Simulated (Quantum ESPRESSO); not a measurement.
# Calculated records

```cif
data_liag3ir2o6
_symmetry_space_group_name_H-M 'C2/m'
_symmetry_Int_Tables_number 12
_cell_length_a 5.2867
_cell_length_b 9.1501
_cell_length_c 6.5030
_cell_angle_alpha 90.000
_cell_angle_beta 106.065
_cell_angle_gamma 90.000
_cell_volume 302.29
loop_
_atom_site_label
_atom_site_type_symbol
_atom_site_symmetry_multiplicity
_atom_site_Wyckoff_symbol
_atom_site_fract_x
_atom_site_fract_y
_atom_site_fract_z
_atom_site_occupancy
Li1 Li 2 a 0.00000 0.00000 0.00000 1
Ag1 Ag 4 h 0.50000 0.33200 0.50000 1
Ag2 Ag 2 d 0.50000 0.00000 0.50000 1
Ir1 Ir 4 g 0.50000 0.83390 0.00000 1
O1 O 4 i 0.40500 0.00000 0.19000 1
O2 O 8 j 0.39500 0.33200 0.16600 1
_calc_subject 'Collinear magnetic orders of LiAg3Ir2O6 with Quantum ESPRESSO'
_calc_method 'PBEsol; plane waves with GBRV 1.5 PBEsol potentials, no spin-orbit coupling (and 1 further level or step)'
_calc_program 'Quantum ESPRESSO 7.5'
_calc_settings_of_one_run 'GBRV 1.5 PBEsol, cutoff 544.23 eV, 4×4×4 k-mesh, 81 bands, fermi-dirac occupations, smearing width 0.05 eV, collinear spin, SCF threshold 2.40e-8, mesh matched on, starting moments 0 0 0 0 1 1 0 0 0 0 0 0 μB'
_calc_cost '2 runs, 3.9 min in all on 4 MPI ranks of AMD EPYC 9R14 (Zen 4), shared host (the runs of this entry)'
_calc_notes 'The run is spin-polarised, with a total moment of 1.59 μB a cell (absolute 1.71). Only these 2 starts were compared; other wavevectors, canted and longer-period orders were not.'
_calc_lowest_state_found 'ferromagnetic (from ferro ++)'
_calc_largest_site_moment '0.395 μB'
_calc_state_without_moments '10.3 meV a seeded atom higher'
```

[Logs and program files are shortened in this print: banners, set-up blocks, solver, clock and traceback lines can be left out without a mark of their own.]

[Logs are printed without paths, hosts, clocks, repeated set-up lines and the standing remarks that a program may print on its own settings, such as how far it seeks lower states.]

[Hosts, paths, dates, database ids (printed as entryN), source tags and the programs' standing remarks are cut or masked in the printed files.]

[Where a cell is said to come from a database of computed structures, the database is the Materials Project.]
